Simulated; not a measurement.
# A failed many-body run on SnS (Pnma)

Aim: the G0W0 gap of SnS (Pnma). The first input has a fault.

Calculated with an electronic-structure code; G0W0 on PBE, plane waves, PAW.

## 1. Set-up

Symmetry: Pnma, No. 62, orthorhombic system. Conventional cell: a = 11.200 Å, b = 3.987 Å, c = 4.334 Å, α = 90.00°, β = 90.00°, γ = 90.00°. Nearest to Sn lie 3 S at 2.63 to 2.67 Å. Nearest to S lie 3 Sn at 2.63 to 2.67 Å. Farther neighbours and most contacts between anions are not listed.

Coordinates:

```cif
data_structure
_symmetry_space_group_name_H-M 'Pnma'
_symmetry_Int_Tables_number 62
_cell_length_a 11.2000
_cell_length_b 3.9870
_cell_length_c 4.3340
_cell_angle_alpha 90.000
_cell_angle_beta 90.000
_cell_angle_gamma 90.000
_cell_volume 193.53
loop_
_atom_site_label
_atom_site_type_symbol
_atom_site_symmetry_multiplicity
_atom_site_Wyckoff_symbol
_atom_site_fract_x
_atom_site_fract_y
_atom_site_fract_z
_atom_site_occupancy
Sn1 Sn 4 c 0.11940 0.25000 0.11980 1
S1 S 4 c 0.85080 0.25000 0.47930 1
```

The cell and positions come from the Crystallography Open Database and are kept as given unless a step says otherwise. The default PAW set here is soft_2. Its files were made with PBE.

## 2. First try

input.yaml reads:

```yaml
crystal:
  lattice:
    - [11.2, 0.0, 0.0]
    - [0.0, 3.987, 0.0]
    - [0.0, 0.0, 4.334]
  atoms:
    - { symbol: Sn, position: [0.1194, 0.25, 0.1198] }
    - { symbol: Sn, position: [0.3806, 0.75, 0.6198] }
    - { symbol: Sn, position: [0.6194, 0.25, 0.3802] }
    - { symbol: Sn, position: [0.8806, 0.75, 0.8802] }
    - { symbol: S, position: [0.8508, 0.25, 0.4793] }
    - { symbol: S, position: [0.6492, 0.75, 0.9793] }
    - { symbol: S, position: [0.3508, 0.25, 0.0207] }
    - { symbol: S, position: [0.1492, 0.75, 0.5207] }
kpoints:
  mp_grid: { grid: [2, 4, 4] }
hamiltonian:
  xc: pbe
scf:
  occupations: { method: fixed }
gw:
  n_empty_bands: 204
  ecut_chi: 60
  qp_bands: [v2, c2]
  qp_kpoints: band_edges
  screening: { model: contour_deformation }
  static_remainder: true
```

Command:

```console
> dft run input.yaml --threads 2 --pin off --max-ram 92160MiB --backend cuda --events-out ev --progress --plain --runs-dir out --devices 1 --max-vram 13GiB  # rebuilt from the run's record
```

Numbers of over 12 decimals in the logs are rounded to 6 here.

Output:

```text
Error: gw.static_remainder: true with hamiltonian.pseudopotentials.kind: paw|paw_fr|all_electron — the remainder's closure is formed of plane waves alone, without the terms of the atoms; leave out gw.static_remainder, or use kind: nc
```

Wall time 0.06 s (2 threads of AMD EPYC 7R13 (Zen 3), shared host); peak memory 0.043 GiB.

**What went wrong?**

The input was rejected at the start.

The program's message: “Error: gw.static_remainder: true with hamiltonian.pseudopotentials.kind: paw|paw_fr|all_electron — the remainder's closure is formed of plane waves alone, without the terms of the atoms; leave out gw. …”

The fault: static remainder on PAW. The remainder's closure is built from plane waves alone and lacks the terms inside the atoms.

## 3. A better input

Now the one-shot GW correction: screening in the RPA, then the self-energy of the levels asked for.

input.yaml, as its differences from that of step 2:

```diff
@@ -21,4 +21,4 @@
 gw:
-  n_empty_bands: 204
-  ecut_chi: 60
+  n_empty_bands: 174
+  ecut_chi: 54
   qp_bands: [v2, c2]
@@ -26,2 +26 @@
   screening: { model: contour_deformation }
-  static_remainder: true
```

Output:

```text
GPUs: using 1 of 1 available (devices: 1).
[...]
device memory: the entry about to start is reckoned to put 1.9 GiB on a device that reports 55.7 GiB free (of which the cap on the GPU budget leaves the run 13.0 GiB)
GPU FFT provider: cuFFT
GPU libraries: cuBLAS 13.8.2, cuFFT 12.4.0, cuSOLVER 12.3.4
Crystal: 8 atoms, lattice volume = 193.532 Å³
Basis set: ecut = 420 eV, 3783 PW (Γ)
Bands: 48, of which v1, the nominal top of the filled ones, is band 40 counted from 1 (39 counted from 0)
Symmetry: 8 space group operations
[...]
k-points: 18 of 32
[...]
GPU buffer pool allocated for 60750 grid points (all kernels)
GPU transforms: local potential and band sums: pruned to the plane-wave sphere, on 75×27×30
[...]
SCF iter   1: F=—  HF=-27708.697787 eV  |F-HF|=—  |Δ(HF+E_count)|=         —  Δρ=1.55e-3  dr2=6.80e-3  ethr=1.77e-3  ⟨swp⟩=4.7  Hψ=2938  notcnv=0  defer=99
[...]
0    39      7.4820   -16.8428     2.0692   -14.7604  0.7408     7.4687     7.4687  root
     0    40      7.7446   -16.7957     1.7872   -15.0590  0.7455     7.7950     7.7951  root
     0    41      9.2216    -8.2328    -3.1590   -11.7273  0.7797     9.5587     9.5571  root
     0    42     11.2101    -6.8479    -3.8712   -11.0023  0.7669    11.4950    11.4932  root
     1    39      7.7107   -16.3673     1.5518   -14.8733  0.7494     7.7683     7.7684  root
     1    40      8.0019   -16.5083     1.3037   -15.3126  0.7541     8.1098     8.1100  root
     1    41      9.6840    -8.4111    -3.3222   -12.1286  0.7757    10.0819    10.0793  root
     1    42      9.7823    -8.7101    -3.2569   -12.3099  0.7765    10.1270    10.1252  root
[...]
15    39      7.1934   -15.4274     1.4777   -13.9044  0.7518     7.1482     7.1482  root
    15    40      7.1934   -15.4274     1.4777   -13.9044  0.7518     7.1482     7.1482  root
    15    41      9.9287    -9.4222    -3.2108   -13.0351  0.7701    10.3336    10.3308  root
    15    42      9.9287    -9.4222    -3.2108   -13.0351  0.7701    10.3336    10.3308  root
[key lines of the parts left out:]
SCF converged after 6 iterations
Free energy (F): -27708.694846 eV
Fermi energy:    8.232163 eV
```

It took 20 s on 1 × NVIDIA H100 80GB HBM3 (shared by 6 runs) with 2 threads; peak memory 1.5 GiB; 25 s of CPU time.

This step gave:

| Item | Value |
| --- | --- |
| bands summed | 214 |
| RPA ε∞ on this mesh (eigenvalues) | 12.59, 13.24, 17.46 |
| plane waves in the screening matrix | 189 |
| q-points in the mesh | 32 |
| G0W0 gap on the mesh | 1.163 eV |
| k of the valence top | -0.5, 0, -0.5 |
| k of the conduction bottom | 0, 0, 0 |
| starting gap on the mesh | 0.9894 eV |
| Z at the valence top | 0.7622 |
| Z at the conduction bottom | 0.7797 |
| least direct G0W0 gap on the computed points | 1.597 eV |

The gap on the mesh goes from 0.99 eV to 1.16 eV, a correction of +0.17 eV. Between the two edge states, bare exchange in place of the xc potential would open the gap by 4.16 eV, and correlation takes back 3.99 eV.

## 4. Results

```json
{
  "first try": "refused after 0.06 s",
  "better run": "G0W0 gap on the mesh 1.16 eV (2×4×4 mesh, 174 empty bands, screening to 54 eV)"
}
```

What this shows: The second run differs in: empty bands, screening cutoff (eV) and static remainder. Bands and cutoff are finite, so the gap is not at the basis limit. The miss can reach some tenths of an eV and take either sign; the mesh is an error of its own. The 2×4×4 mesh is coarse for this cell (its supercell is 16 Å along the shortest edge). The RPA ε∞ on it, from the PBE start, is 12.59, 13.24 and 17.46; such meshes misread the long-range screening, most where the gap is narrow. The many-body steps are scalar-relativistic: spin-orbit coupling is not in them.

[Paths, hosts, dates, memory and timing lines, banners, echoed tables and standing remarks are left out of the program output.]

[Logs are printed without paths, hosts, clocks, repeated set-up lines and the standing remarks that a program may print on its own settings, such as how far it seeks lower states.]

[Runs of the session that timed out or met a known fault of the program may be left out.]

[Cells called generated may have been cut or substituted from an entry of the Crystallography Open Database or the Materials Project.]

[Hosts, paths, dates, database ids (printed as entryN), source tags and the programs' standing remarks are cut or masked in the printed files.]
